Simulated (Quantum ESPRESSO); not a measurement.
# Band extrema and thermoelectric coefficients of CeO2, part 4 of 6

Aim: where do the bands of CeO2 have their extrema, how heavy are electrons and holes, and what Seebeck coefficient follows?

Quantum ESPRESSO 7.5; DFT PBE, scalar-relativistic, plane waves, SSSP efficiency pseudopotentials.

So far, gap on the ground-state mesh (eV): step 2 (a first look on a coarse mesh) 2.07; step 3 (relaxing the structure) 1.86. The relaxed cell has a = 5.469 Å (conventional setting).

### 5. Bands over the whole zone

A mesh of 18×18×18 points at fixed density shows where the extrema lie and feeds the interpolation.

Input file nscf.in:

```
&CONTROL
  verbosity = 'high'
  calculation = 'nscf'
  prefix      = 'x'
  outdir      = './tmp'
  pseudo_dir  = './pseudo'
/
&SYSTEM
  nbnd = 21
  ibrav       = 0
  nat         = 3
  ntyp        = 2
  ecutwfc     = 60.0
  ecutrho     = 480.0
  occupations = 'fixed'
/
&ELECTRONS
  diago_full_acc = .true.
  diago_thr_init = 1.0d-9
  conv_thr         = 1.0d-12
  mixing_beta      = 0.7
  electron_maxstep = 100
/
ATOMIC_SPECIES
 Ce    140.1160  Ce.upf
 O      15.9990  O.upf
CELL_PARAMETERS angstrom
     0.000000000    2.734459419    2.734459419
     2.734459419    0.000000000    2.734459419
     2.734459419    2.734459419    0.000000000
ATOMIC_POSITIONS crystal
 Ce     0.000000000   0.000000000   0.000000000
 O      0.250000000   0.250000000   0.250000000
 O      0.750000000   0.750000000   0.750000000
K_POINTS automatic
 18 18 18 0 0 0
```

Command:

```console
OMP_NUM_THREADS=1 mpirun -n 4 pw.x -nk 4 -in nscf.in > nscf.out
```

The program printed:

```text
[banner, memory and clock lines left out]
Program PWSCF v.7.5

     file Ce.upf: wavefunction(s)  6S 0P 5D 0D 4F 0F renormalized
     file O.upf: wavefunction(s)  2P renormalized

     Atomic positions and unit cell read from directory:
     ./tmp/x.save/

     Message from routine setup:
     using ibrav=0 with symmetry is DISCOURAGED, use correct ibrav instead

     G-vector sticks info

     bravais-lattice index     =            0
     lattice parameter (alat)  =       7.3078  a.u.
     unit-cell volume          =     275.9568 (a.u.)^3
     number of atoms/cell      =            3
     number of atomic types    =            2
     number of electrons       =        24.00
     number of Kohn-Sham states=           21
     kinetic-energy cutoff     =      60.0000  Ry
     charge density cutoff     =     480.0000  Ry
     Exchange-correlation= SLA  PW   PBX  PBC
                           (   1   4   3   4   0   0   0)

     celldm(1)=   7.307778  celldm(2)=   0.000000  celldm(3)=   0.000000
     celldm(4)=   0.000000  celldm(5)=   0.000000  celldm(6)=   0.000000

     crystal axes: (cart. coord. in units of alat)
               a(1) = (   0.000000   0.707107   0.707107 )
               a(2) = (   0.707107   0.000000   0.707107 )
               a(3) = (   0.707107   0.707107   0.000000 )

     reciprocal axes: (cart. coord. in units 2 pi/alat)
               b(1) = ( -0.707107  0.707107  0.707107 )
               b(2) = (  0.707107 -0.707107  0.707107 )
               b(3) = (  0.707107  0.707107 -0.707107 )

     PseudoPot. # 1 for Ce read from file:
     ./pseudo/Ce.upf
     Pseudo is Projector augmented-wave + core cor, Zval = 12.0
     Shape of augmentation charge: BESSEL
     Using radial grid of 1102 points,  8 beta functions with:
                l(1) =   0
                l(2) =   0
                l(3) =   1
                l(4) =   1
                l(5) =   2
                l(6) =   2
                l(7) =   3
                l(8) =   3
     Q(r) pseudized with 0 coefficients

     PseudoPot. # 2 for O  read from file:
     ./pseudo/O.upf
     Pseudo is Projector augmented-wave + core cor, Zval =  6.0
     Shape of augmentation charge: BESSEL
     Using radial grid of 1095 points,  4 beta functions with:
                l(1) =   0
                l(2) =   0
                l(3) =   1
                l(4) =   1
     Q(r) pseudized with 0 coefficients

     atomic species   valence    mass     pseudopotential
     Ce               12.00   140.11600     Ce( 1.00)
     O                 6.00    15.99900     O ( 1.00)

     48 Sym. Ops., with inversion, found

   Cartesian axes

     site n.     atom                  positions (alat units)
         1        Ce     tau(   1) = (   0.0000000   0.0000000   0.0000000  )
         2        O      tau(   2) = (   0.3535534   0.3535534   0.3535534  )
         3        O      tau(   3) = (   1.0606602   1.0606602   1.0606602  )

   Crystallographic axes

     site n.     atom                  positions (cryst. coord.)
         1        Ce     tau(   1) = (  0.0000000  0.0000000  0.0000000  )
         2        O      tau(   2) = (  0.2500000  0.2500000  0.2500000  )
         3        O      tau(   3) = (  0.7500000  0.7500000  0.7500000  )

     number of k points=   195
                       cart. coord. in units 2pi/alat
        k(    1) = (   0.0000000   0.0000000   0.0000000), wk =   0.0003429
        k(    2) = (   0.0392837   0.0392837  -0.0392837), wk =   0.0027435
        k(    3) = (   0.0785674   0.0785674  -0.0785674), wk =   0.0027435
        k(    4) = (   0.1178511   0.1178511  -0.1178511), wk =   0.0027435
        k(    5) = (   0.1571348   0.1571348  -0.1571348), wk =   0.0027435
        k(    6) = (   0.1964186   0.1964186  -0.1964186), wk =   0.0027435
        [...]

                       cryst. coord.
        k(    1) = (   0.0000000   0.0000000   0.0000000), wk =   0.0003429
        k(    2) = (  -0.0000000  -0.0000000   0.0555556), wk =   0.0027435
        k(    3) = (  -0.0000000  -0.0000000   0.1111111), wk =   0.0027435
        k(    4) = (   0.0000000   0.0000000   0.1666667), wk =   0.0027435
        k(    5) = (  -0.0000000  -0.0000000   0.2222222), wk =   0.0027435
        k(    6) = (  -0.0000000  -0.0000000   0.2777778), wk =   0.0027435
        [...]

     Dense  grid:    48869 G-vectors     FFT dimensions: (  54,  54,  54)

     Smooth grid:    17261 G-vectors     FFT dimensions: (  40,  40,  40)

     Dynamical RAM for                 wfc:       0.69 MB

     Dynamical RAM for     wfc (w. buffer):       0.69 MB

     Dynamical RAM for           str. fact:       1.49 MB

     Dynamical RAM for           local pot:       0.00 MB

     Dynamical RAM for          nlocal pot:       1.59 MB

     Dynamical RAM for                qrad:       8.44 MB

     Dynamical RAM for          rho,v,vnew:       5.84 MB

     Dynamical RAM for           G-vectors:       2.93 MB

     Dynamical RAM for          h,s,v(r/c):       0.08 MB

     Dynamical RAM for          <psi|beta>:       0.02 MB

     Dynamical RAM for                 psi:       1.39 MB

     Dynamical RAM for                hpsi:       1.39 MB

     Dynamical RAM for                spsi:       1.39 MB

     Dynamical RAM for      wfcinit/wfcrot:       1.40 MB

     Dynamical RAM for           addusdens:     104.39 MB

     The potential is recalculated from file :
     ./tmp/x.save/charge-density

     Starting wfcs are   40 randomized atomic wfcs
     Checking if some PAW data can be deallocated...
       PAW data deallocated on    2 nodes for type:  1
       PAW data deallocated on    2 nodes for type:  2

     Band Structure Calculation
     Davidson diagonalization with overlap

     Computing kpt #:     1  of    49 on this pool

     Computing kpt #:     2  of    49 on this pool

     Computing kpt #:     3  of    49 on this pool

     Computing kpt #:     4  of    49 on this pool

     Computing kpt #:     5  of    49 on this pool

     Computing kpt #:     6  of    49 on this pool

     Computing kpt #:     7  of    49 on this pool

     Computing kpt #:     8  of    49 on this pool

     Computing kpt #:     9  of    49 on this pool

     Computing kpt #:    10  of    49 on this pool

     Computing kpt #:    11  of    49 on this pool

     Computing kpt #:    12  of    49 on this pool

     Computing kpt #:    13  of    49 on this pool

     Computing kpt #:    14  of    49 on this pool

     Computing kpt #:    15  of    49 on this pool

     Computing kpt #:    16  of    49 on this pool

[...]
Computing kpt #:    42  of    49 on this pool

     Computing kpt #:    43  of    49 on this pool

     Computing kpt #:    44  of    49 on this pool

     Computing kpt #:    45  of    49 on this pool

     Computing kpt #:    46  of    49 on this pool

     Computing kpt #:    47  of    49 on this pool

     Computing kpt #:    48  of    49 on this pool

     Computing kpt #:    49  of    49 on this pool

     ethr =  1.00E-09,  avg # of iterations = 28.9

     End of band structure calculation

          k = 0.0000 0.0000 0.0000 (  2109 PWs)   bands (ev):

   -22.0292  -5.8002  -4.8433  -4.2041  -4.2041  -4.2041   6.7688   6.7688
     6.7688   9.9002   9.9002   9.9002  12.6161  12.6161  12.6161  12.8389
    13.2442  13.2442  13.2442  16.4941  16.4941

          k = 0.0393 0.0393-0.0393 (  2130 PWs)   bands (ev):

   -22.0239  -5.9285  -4.8645  -4.2109  -4.2109  -4.0735   6.7973   6.7973
     6.8456   9.8696   9.8883   9.8883  12.6137  12.6137  12.6164  12.8428
    13.2147  13.2238  13.2238  16.5392  16.5392

          k = 0.0786 0.0786-0.0786 (  2139 PWs)   bands (ev):

   -22.0086  -6.2214  -4.9367  -4.2305  -4.2305  -3.7603   6.8792   6.8792
     7.0658   9.7869   9.8551   9.8551  12.6060  12.6060  12.6171  12.8547
    13.1348  13.1730  13.1730  16.6596  16.6596

          k = 0.1179 0.1179-0.1179 (  2151 PWs)   bands (ev):

   -21.9849  -6.5641  -5.0512  -4.2602  -4.2602  -3.3762   7.0033   7.0033
     7.4001   9.6737   9.8080   9.8080  12.5913  12.5913  12.6182  12.8714
    13.0253  13.1152  13.1152  16.8193  16.8193

     [... levels at further points cut ...]
          k =-0.7071 0.3143-0.0000 (  2180 PWs)   bands (ev):

   -21.7868  -7.5030  -7.1638  -4.7652  -2.7521  -2.2459   7.5578   8.3088
     9.3970   9.4715   9.7877   9.8513  12.3842  12.4820  12.4921  12.6828
    12.7540  12.7586  13.4689  16.6913  17.9677

     highest occupied, lowest unoccupied level (ev):    10.4663   12.3163

     XML data file, pseudopotentials, collected wavefunctions
```

Elapsed: 34 s, on 4 MPI ranks of Arm Neoverse V1, shared host; peak memory 0.17 GiB; 2.2 min of CPU time.

Numbers from this step:

```yaml
gap_on_the_band_mesh: 1.85 eV
```

### 6. Bands along a path

The levels are followed along a path through the zone.

A path through the symmetry points, for the eye.

bands.in, as its differences from nscf.in of step 5:

```diff
@@ -2,3 +2,3 @@
   verbosity = 'high'
-  calculation = 'nscf'
+  calculation = 'bands'
   prefix      = 'x'
@@ -34,3 +34,12 @@
  O      0.750000000   0.750000000   0.750000000
-K_POINTS automatic
- 18 18 18 0 0 0
+K_POINTS crystal
+ 50
+   0.000000000  0.000000000  0.000000000 1
+   0.062500000  0.000000000  0.062500000 1
+   0.125000000  0.000000000  0.125000000 1
+   0.187500000  0.000000000  0.187500000 1
+   0.250000000  0.000000000  0.250000000 1
+   0.312500000  0.000000000  0.312500000 1
+   0.375000000  0.000000000  0.375000000 1
+   0.437500000  0.000000000  0.437500000 1
+      [... 42 more points cut here ...]
```

Command:

```console
OMP_NUM_THREADS=1 mpirun -n 4 pw.x -nk 4 -in bands.in > bands.out
```

The program printed:

```text
[banner, memory and clock lines left out]
Program PWSCF v.7.5

     file Ce.upf: wavefunction(s)  6S 0P 5D 0D 4F 0F renormalized
     file O.upf: wavefunction(s)  2P renormalized

     Atomic positions and unit cell read from directory:
     ./tmp/x.save/

     Message from routine setup:
     using ibrav=0 with symmetry is DISCOURAGED, use correct ibrav instead

     G-vector sticks info

     bravais-lattice index     =            0
     lattice parameter (alat)  =       7.3078  a.u.
     unit-cell volume          =     275.9568 (a.u.)^3
     number of atoms/cell      =            3
     number of atomic types    =            2
     number of electrons       =        24.00
     number of Kohn-Sham states=           21
     kinetic-energy cutoff     =      60.0000  Ry
     charge density cutoff     =     480.0000  Ry
     Exchange-correlation= SLA  PW   PBX  PBC
                           (   1   4   3   4   0   0   0)

     celldm(1)=   7.307778  celldm(2)=   0.000000  celldm(3)=   0.000000
     celldm(4)=   0.000000  celldm(5)=   0.000000  celldm(6)=   0.000000

     crystal axes: (cart. coord. in units of alat)
               a(1) = (   0.000000   0.707107   0.707107 )
               a(2) = (   0.707107   0.000000   0.707107 )
               a(3) = (   0.707107   0.707107   0.000000 )

     reciprocal axes: (cart. coord. in units 2 pi/alat)
               b(1) = ( -0.707107  0.707107  0.707107 )
               b(2) = (  0.707107 -0.707107  0.707107 )
               b(3) = (  0.707107  0.707107 -0.707107 )

     PseudoPot. # 1 for Ce read from file:
     ./pseudo/Ce.upf
     Pseudo is Projector augmented-wave + core cor, Zval = 12.0
     Shape of augmentation charge: BESSEL
     Using radial grid of 1102 points,  8 beta functions with:
                l(1) =   0
                l(2) =   0
                l(3) =   1
                l(4) =   1
                l(5) =   2
                l(6) =   2
                l(7) =   3
                l(8) =   3
     Q(r) pseudized with 0 coefficients

     PseudoPot. # 2 for O  read from file:
     ./pseudo/O.upf
     Pseudo is Projector augmented-wave + core cor, Zval =  6.0
     Shape of augmentation charge: BESSEL
     Using radial grid of 1095 points,  4 beta functions with:
                l(1) =   0
                l(2) =   0
                l(3) =   1
                l(4) =   1
     Q(r) pseudized with 0 coefficients

     atomic species   valence    mass     pseudopotential
     Ce               12.00   140.11600     Ce( 1.00)
     O                 6.00    15.99900     O ( 1.00)

     48 Sym. Ops., with inversion, found

   Cartesian axes

     site n.     atom                  positions (alat units)
         1        Ce     tau(   1) = (   0.0000000   0.0000000   0.0000000  )
         2        O      tau(   2) = (   0.3535534   0.3535534   0.3535534  )
         3        O      tau(   3) = (   1.0606602   1.0606602   1.0606602  )

   Crystallographic axes

     site n.     atom                  positions (cryst. coord.)
         1        Ce     tau(   1) = (  0.0000000  0.0000000  0.0000000  )
         2        O      tau(   2) = (  0.2500000  0.2500000  0.2500000  )
         3        O      tau(   3) = (  0.7500000  0.7500000  0.7500000  )

     number of k points=    50
                       cart. coord. in units 2pi/alat
        k(    1) = (   0.0000000   0.0000000   0.0000000), wk =   0.0400000
        k(    2) = (   0.0000000   0.0883883   0.0000000), wk =   0.0400000
        k(    3) = (   0.0000000   0.1767767   0.0000000), wk =   0.0400000
        k(    4) = (  -0.0000000   0.2651650   0.0000000), wk =   0.0400000
        k(    5) = (   0.0000000   0.3535534   0.0000000), wk =   0.0400000
        k(    6) = (   0.0000000   0.4419417  -0.0000000), wk =   0.0400000
        [...]

                       cryst. coord.
        k(    1) = (   0.0000000   0.0000000   0.0000000), wk =   0.0400000
        k(    2) = (   0.0625000   0.0000000   0.0625000), wk =   0.0400000
        k(    3) = (   0.1250000   0.0000000   0.1250000), wk =   0.0400000
        k(    4) = (   0.1875000   0.0000000   0.1875000), wk =   0.0400000
        k(    5) = (   0.2500000   0.0000000   0.2500000), wk =   0.0400000
        k(    6) = (   0.3125000   0.0000000   0.3125000), wk =   0.0400000
        [...]

     Dense  grid:    48869 G-vectors     FFT dimensions: (  54,  54,  54)

     Smooth grid:    17261 G-vectors     FFT dimensions: (  40,  40,  40)

     Dynamical RAM for                 wfc:       0.69 MB

     Dynamical RAM for     wfc (w. buffer):       0.69 MB

     Dynamical RAM for           str. fact:       1.49 MB

     Dynamical RAM for           local pot:       0.00 MB

     Dynamical RAM for          nlocal pot:       1.59 MB

     Dynamical RAM for                qrad:       8.44 MB

     Dynamical RAM for          rho,v,vnew:       5.84 MB

     Dynamical RAM for           G-vectors:       2.93 MB

     Dynamical RAM for          h,s,v(r/c):       0.08 MB

     Dynamical RAM for          <psi|beta>:       0.02 MB

     Dynamical RAM for                 psi:       1.39 MB

     Dynamical RAM for                hpsi:       1.39 MB

     Dynamical RAM for                spsi:       1.39 MB

     Dynamical RAM for      wfcinit/wfcrot:       1.40 MB

     Dynamical RAM for           addusdens:     104.39 MB

     The potential is recalculated from file :
     ./tmp/x.save/charge-density

     Starting wfcs are   40 randomized atomic wfcs
     Checking if some PAW data can be deallocated...
       PAW data deallocated on    2 nodes for type:  1
       PAW data deallocated on    2 nodes for type:  2

     Band Structure Calculation
     Davidson diagonalization with overlap

     Computing kpt #:     1  of    13 on this pool

     Computing kpt #:     2  of    13 on this pool

     Computing kpt #:     3  of    13 on this pool

     Computing kpt #:     4  of    13 on this pool

     Computing kpt #:     5  of    13 on this pool

     Computing kpt #:     6  of    13 on this pool

     Computing kpt #:     7  of    13 on this pool

     Computing kpt #:     8  of    13 on this pool

     Computing kpt #:     9  of    13 on this pool

     Computing kpt #:    10  of    13 on this pool

     Computing kpt #:    11  of    13 on this pool

     Computing kpt #:    12  of    13 on this pool

     Computing kpt #:    13  of    13 on this pool

     ethr =  1.00E-09,  avg # of iterations = 29.5

     End of band structure calculation

          k = 0.0000 0.0000 0.0000 (  2109 PWs)   bands (ev):

   -22.0292  -5.8002  -4.8433  -4.2041  -4.2041  -4.2041   6.7688   6.7688
     6.7688   9.9002   9.9002   9.9002  12.6161  12.6161  12.6161  12.8389
    13.2442  13.2442  13.2442  16.4941  16.4941

          k = 0.0000 0.0884 0.0000 (  2137 PWs)   bands (ev):

   -22.0203  -6.0062  -4.8742  -4.2263  -4.2263  -3.9776   6.8291   6.8291
     6.8749   9.7489   9.9299   9.9299  12.6035  12.6188  12.6188  12.8457
    13.1666  13.2257  13.2257  16.5568  16.5785

          k = 0.0000 0.1768 0.0000 (  2149 PWs)   bands (ev):

   -21.9947  -6.4308  -4.9602  -4.2886  -4.2886  -3.4930   7.0057   7.0057
     7.1815   9.3338  10.0103  10.0103  12.5693  12.6258  12.6259  12.8680
    13.0054  13.1713  13.1713  16.7380  16.7500

          k =-0.0000 0.2652 0.0000 (  2157 PWs)   bands (ev):

   -21.9562  -6.8859  -5.0842  -4.3797  -4.3797  -2.9434   7.2862   7.2862
     7.6532   8.7548  10.1156  10.1156  12.5217  12.6331  12.6331  12.8552
    12.9113  13.0872  13.0872  16.8533  17.0188

     [... levels at further points cut ...]
          k = 0.0000 0.7071 0.0000 (  2200 PWs)   bands (ev):

   -21.7871  -8.1264  -5.5606  -4.7424  -4.7424  -1.2153   6.6799   9.2686
     9.2686   9.7278   9.7278   9.8968  12.3549  12.4407  12.4407  12.5911
    12.9125  12.9125  13.5222  16.0796  18.4499

     XML data file, pseudopotentials, collected wavefunctions
```

It took 10 s on 4 MPI ranks; peak memory 0.17 GiB; 41 s of CPU time.

Electronic bands along the path, in eV, zero at the Fermi or highest occupied level of the dense run; v1 is the highest filled band, c1 the lowest empty one:

```csv
point,v4,v3,v2,v1,c1,c2,c3,c4
Γ,-3.70,-0.57,-0.57,-0.57,2.15,2.15,2.15,2.37
halfway,-2.34,-2.23,-0.26,-0.26,2.00,2.16,2.16,2.28
X,-1.20,-0.74,-0.74,-0.57,1.89,1.97,1.97,2.12
halfway,-1.22,-0.91,-0.64,-0.56,1.94,1.96,1.98,2.12
U,-1.34,-1.27,-0.70,-0.30,1.93,2.01,2.05,2.13
jump to K,-1.34,-1.27,-0.70,-0.30,1.93,2.01,2.05,2.13
halfway,-2.08,-1.47,-1.10,-0.14,2.01,2.10,2.18,2.36
Γ,-3.70,-0.57,-0.57,-0.57,2.15,2.15,2.15,2.37
halfway,-2.45,-0.96,-0.73,-0.73,2.09,2.09,2.15,2.32
L,-1.25,-1.18,-0.77,-0.77,1.85,2.02,2.02,2.16
halfway,-2.04,-1.04,-0.87,-0.21,1.89,2.01,2.10,2.15
W,-1.03,-1.03,-0.68,-0.62,1.92,2.02,2.02,2.25
halfway,-1.16,-0.84,-0.71,-0.59,1.95,1.98,1.99,2.13
X,-1.20,-0.74,-0.74,-0.57,1.89,1.97,1.97,2.12
```

The path shows an indirect gap of 1.85 eV (valence top between K and Γ, conduction bottom at L). The least direct gap is 1.93 eV.

(Part 4 of 6 ends here.)

[Launcher and loader lines and one remark on files are left out of these logs.]

[Logs are printed without paths, hosts, clocks, repeated set-up lines and the standing remarks that a program may print on its own settings, such as how far it seeks lower states.]

[Hosts, paths, dates, database ids (printed as entryN), source tags and the programs' standing remarks are cut or masked in the printed files.]
